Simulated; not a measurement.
# Formation energy and levels of the vacancy V_Sr in SrO (Fm-3m)

Aim: at which Fermi levels does V_Sr in SrO (Fm-3m) change its charge? The model is a cell of 54 host atoms with 1 Sr taken out.

Main program and level: unnamed code; place-levels on r2SCAN runs: charge-transition levels and formation energies with image-charge correction and potential alignment at the atomic sites; PAW set soft_1.

**1. The structure**

The cell holds 53 atoms: 26 Sr and 27 O. Its edges and angles: a = 11.275 Å, b = 11.275 Å, c = 11.275 Å, α = 60.0°, β = 60.0°, γ = 60.0°. It derives from SrO (space group Fm-3m). Nearest the centre at fractional (0.500, 0.500, 0.500): O51 at 2.66 Å, O35 at 2.66 Å, O47 at 2.66 Å, O29 at 2.66 Å, O45 at 2.66 Å, O33 at 2.66 Å, Sr21 at 3.76 Å, Sr15 at 3.76 Å.

Known beforehand: the electronic dielectric constant, 3.86, and the static one, 21.43, computed on the host (DFPT, PBEsol, on the r2SCAN cell), and a cell off the functional's own equilibrium shifts the ionic part.

The relaxed host is scaled by +3.0 % along all axes; the dielectric constants are those of the unstrained host.

The cell's shortest repeat is 11.3 Å.

**2. Charge states**

Levels follow from differences of total energies between charge states, each relaxed by itself.

Random displacements of about 0.05 Å break the site symmetry at the start, so that the relaxation can reach a distorted minimum if there is one. Forces are taken at one point at (¼, ¼, ¼). The cell holds 2 electrons more than the neutral one, with a uniform background that keeps it neutral on the whole.

The sampling was tested on the host first: at the k-points planned (1x1x1 shifted 0.25 0.25 0.25) its energy lies 0.003 eV an atom from the dense-mesh value, under the bound of 0.02 eV set for this test; that bounds the host's error, not the defect's.

One state's input; the others differ in charge, spin, start and seed, and in occupations where the table says so.

The input, qm2.relax/input.yaml:

```yaml
crystal:
  lattice:
    - [0.0, 7.97262016, 7.97262016]
    - [7.97262016, 0.0, 7.97262016]
    - [7.97262016, 7.97262016, 0.0]
  atoms:
    - { symbol: Sr, position: [0.16666667, 0.16666667, 0.16666667] }
    - { symbol: O, position: [0.0, 0.0, 0.0] }
[... 6 atom lines left out ...]
    - { symbol: Sr, position: [0.16666667, 0.5, 0.5] }
[... 1 atom line left out ...]
    - { symbol: Sr, position: [0.16666667, 0.5, 0.83333333] }
[... 3 atom lines left out ...]
    - { symbol: Sr, position: [0.16666667, 0.83333333, 0.5] }
[... 2 atom lines left out ...]
    - { symbol: O, position: [0.0, 0.66666667, 0.66666667] }
[... 2 atom lines left out ...]
    - { symbol: Sr, position: [0.5, 0.16666667, 0.5] }
[... 1 atom line left out ...]
    - { symbol: Sr, position: [0.5, 0.16666667, 0.83333333] }
[... 1 atom line left out ...]
    - { symbol: Sr, position: [0.5, 0.5, 0.16666667] }
[... 2 atom lines left out ...]
    - { symbol: Sr, position: [0.5, 0.5, 0.83333333] }
    - { symbol: O, position: [0.33333333, 0.33333333, 0.66666667] }
    - { symbol: Sr, position: [0.5, 0.83333333, 0.16666667] }
[... 1 atom line left out ...]
    - { symbol: Sr, position: [0.5, 0.83333333, 0.5] }
    - { symbol: O, position: [0.33333333, 0.66666667, 0.33333333] }
[... 1 atom line left out ...]
    - { symbol: O, position: [0.33333333, 0.66666667, 0.66666667] }
[... 2 atom lines left out ...]
    - { symbol: Sr, position: [0.83333333, 0.16666667, 0.5] }
[... 3 atom lines left out ...]
    - { symbol: Sr, position: [0.83333333, 0.5, 0.16666667] }
[... 1 atom line left out ...]
    - { symbol: Sr, position: [0.83333333, 0.5, 0.5] }
    - { symbol: O, position: [0.66666667, 0.33333333, 0.33333333] }
[... 1 atom line left out ...]
    - { symbol: O, position: [0.66666667, 0.33333333, 0.66666667] }
[... 3 atom lines left out ...]
    - { symbol: O, position: [0.66666667, 0.66666667, 0.33333333] }
[... 1 atom line left out ...]
    - { symbol: O, position: [0.66666667, 0.66666667, 0.66666667] }
  host:
    repeats: [3, 3, 3]
    atoms:
      - { symbol: Sr, position: [0.5, 0.5, 0.5] }
      - { symbol: O, position: [0.0, 0.0, 0.0] }
total_charge: -2
basis:
  ecutwfc: 500
  xc_grid: 2
hamiltonian:
  xc: r2scan
  pseudopotentials: { kind: paw, paw: { folder: soft_1 } }
kpoints:
  mp_grid: { grid: [1, 1, 1], shift: [0.25, 0.25, 0.25] }
scf:
  occupations: { method: fixed }
  max_iter: 60
output:
  forces: true
  charged_corrections:
    epsilon: 3.86
    static_epsilon: 21.43
    defect_position: [0.5, 0.5, 0.5]
relax:
  f_tol: 0.02
  max_steps: 80
  random_displacement: { amplitude: 0.05, seed: 6299 }
checkpoint:
  write: "../qm2.relax.run"
  compress: false
  write_wavefunctions: true
  write_every: 100000
```

Command:

```sh
$ dft run input.yaml --threads 8 --pin off --max-ram 15073MiB --backend cpu --events-out ev --progress --plain --runs-dir out
```

Defect states can disperse in a cell of this size, so the energy is taken again at a 2×2×2 shifted mesh, on the relaxed structure.

The run of this state that the levels use, under r2SCAN:

The input, qm2.point/input.yaml:

```yaml
crystal:
  checkpoint: "../qm2.relax.run"
  host: checkpoint
total_charge: -2
basis:
  ecutwfc: 500
  xc_grid: 2
hamiltonian:
  xc: r2scan
  pseudopotentials: { kind: paw, paw: { folder: soft_1 } }
kpoints:
  mp_grid: { grid: [2, 2, 2], shift: [0.5, 0.5, 0.5] }
scf:
  occupations: { method: fermi_dirac, width: 0.01 }
  max_iter: 60
output:
  forces: true
  eigenvalues: true
  charged_corrections:
    epsilon: 3.86
    static_epsilon: 21.43
    defect_position: [0.5, 0.5, 0.5]
  eigenstates: { localisation: true }
  populations: true
  band_densities: [{ bands: [v1, v1] }, { bands: [c1, c1] }]
  write_density: true
  write_potential: true
  volumetric_format: npy
  elf: true
checkpoint:
  read: "../qm2.relax.run"
  write: "../qm2.point.run"
  compress: false
  write_wavefunctions: false
  write_every: 100000
```

Command:

```sh
$ dft run input.yaml --threads 8 --pin off --max-ram 15073MiB --backend cpu --events-out ev --progress --plain --runs-dir out
```

Relaxations under r2SCAN at one point at (¼, ¼, ¼); times on 8 threads of Arm Neoverse V2, shared host:

| charge | moment (μB) | occupations | outcome | steps | largest displacement against the far atoms (Å) | time |
| --- | --- | --- | --- | --- | --- | --- |
| −2 | 0 | fixed | converged | 5 | 0.26 | 60 s |
| −1 | 1 | fixed | converged | 5 | 0.26 | 3.8 min |
| 0 | 0 | fixed | not converged | - | - | 41 s |
| 0 | 0 | fermi-dirac | converged | 4 | 0.26 | 86 s |
| +1 | 1 | fixed | converged | 10 | 0.27 | 7.5 min |
| 0 | 2 | fixed | converged | 5 | 0.26 | 3.1 min |

Single points under r2SCAN at a 2×2×2 shifted mesh; times on 8 threads of Arm Neoverse V2, shared host:

| charge | moment (μB) | occupations | outcome | time |
| --- | --- | --- | --- | --- |
| −2 | 0 | fermi-dirac | converged | 66 s |
| −1 | 1 | fermi-dirac | converged | 4.8 min |
| 0 | 0 | fermi-dirac | converged | 81 s |
| +1 | 1 | fermi-dirac | converged | 6.2 min |
| 0 | 2 | fermi-dirac | converged | 4.1 min |

Distances (Å) from the ideal centre to the nearest atoms after relaxation with r2SCAN:

| charge | moment (μB) | 1. | 2. | 3. | 4. | 5. | 6. |
| --- | --- | --- | --- | --- | --- | --- | --- |
| −2 | 0 | O 2.91 | O 2.91 | O 2.91 | O 2.92 | O 2.92 | O 2.92 |
| −1 | 1 | O 2.91 | O 2.91 | O 2.91 | O 2.92 | O 2.92 | O 2.92 |
| 0 | 0 | O 2.91 | O 2.92 | O 2.92 | O 2.92 | O 2.92 | O 2.93 |
| 0 | 2 | O 2.91 | O 2.92 | O 2.92 | O 2.92 | O 2.92 | O 2.92 |
| +1 | 1 | O 2.91 | O 2.91 | O 2.92 | O 2.92 | O 2.93 | O 2.93 |

**3. Placing the levels, r2SCAN**

A charged cell interacts with its images and the background, and its potential has another zero than the host's. place-levels removes the first by a point-charge model, screened by the static dielectric constant since the ions have relaxed around the charge, and the second by comparing potentials at atoms far from the defect.

The host is a run of the defect-free crystal in the same cutoffs, grids and k-points, so that basis and sampling errors cancel in part in the differences. The host is run in a cell of 2 atoms on a matching mesh. Its band edges are searched through the zone by a band path, so the gap is smaller than, or equal to, that on the mesh. Chemical potentials are energies per atom of Sr (fcc), run with the same functional and cutoff.

The input, levels.point.yaml:

```yaml
host:
  run: host.point.run
states: [qm2.point.run, qm1_M1.point.run, q0.point.run, qp1_M1.point.run, q0_M2.point.run]
geometry_from:
  qm2.point.run: qm2.relax.run
  qm1_M1.point.run: qm1_M1.relax.run
  q0.point.run: q0.relax_smeared.run
  qp1_M1.point.run: qp1_M1.relax.run
  q0_M2.point.run: q0_M2.relax.run
chemical_potentials:
  Sr:
    energy: -3555.131429
    dataset: "<sha256 of the dataset>"
epsilon: 3.86
static_epsilon: 21.43
vertical:
  - { from: qm2.point.run, to: qm2.point_neutral.run }
  - { from: qm1_M1.point.run, to: qm1_M1.point_neutral.run }
  - { from: qp1_M1.point.run, to: qp1_M1.point_neutral.run }
```

Command:

```sh
$ dft place-levels levels.point.yaml -- --threads 8 --pin off --max-ram 15073MiB
```

Run time: 0.44 s. Hardware: 8 threads of Arm Neoverse V2, shared host.

Q: Predict the gap of the host, level (0/minus 1) and level (minus 1/minus 2).

Of the charges placed (−2, −1, 0 and +1), the lowest changes at 0.15 eV (0/−1) and 0.39 eV (−1/−2) above the valence top, in a gap of 3.81 eV. (0/−1) and (−1/−2) lie nearer to a band edge than the share of the finite-size correction in them (0.52 and 0.67 eV), and that correction holds for a localised charge alone. (0/−1) lies 0.15 eV from a band edge, less than the doubt on such levels.

| Property | Result |
| --- | --- |
| gap of the host | 3.81 eV (r2SCAN) |
| level (plus 1/0) | 0.13 eV below the valence top (-0.22 eV above the valence top without the band-filling term) |
| level (0/minus 1) | 0.15 eV above the valence top |
| level (minus 1/minus 2) | 0.39 eV above the valence top |
| lowest of the charges placed, just above the valence top (0.02 eV) | 0 |
| lowest of the charges placed, just below the conduction bottom (0.02 eV) | −2 |
| lowest formation energy at mid-gap of the charges run, elemental references | 4.97 eV |

Charges below −2 were not placed, so these runs say nothing of levels that involve them. States placed: +1 at 1 μB; 0 at 2 μB and 0 μB; −1 at 1 μB; −2 at 0 μB. Other spin states or structures, where not listed, weren't placed. The program finds carriers beyond a band edge of the host and adds a band-filling term at charge +1 (-0.09 eV); steps to such a charge show no bound level, and a defect level inside a band would be read the same way. The program doubts the alignment of potentials for at least one state, a sign that the cell is small. Keep in mind: r2SCAN makes the gap too small and tends to spread out bound carriers; where a gas molecule sets a chemical potential or the host's formation energy, its binding is uncorrected.

[Logs are printed without paths, hosts, clocks, repeated set-up lines and the standing remarks that a program may print on its own settings, such as how far it seeks lower states.]

[Hosts, paths, dates, database ids (printed as entryN), source tags and the programs' standing remarks are cut or masked in the printed files.]

[Where a table of states has a column of steps, it counts the stored structures, which are thinned; the runs took as many ionic steps or more.]

[A defect's name tells the site on which it was built; relaxed atoms can leave that site.]

[For some hosts the program warned that the k-mesh of the response run may be too coarse for force constants and the static dielectric constant; such warnings are not shown here.]
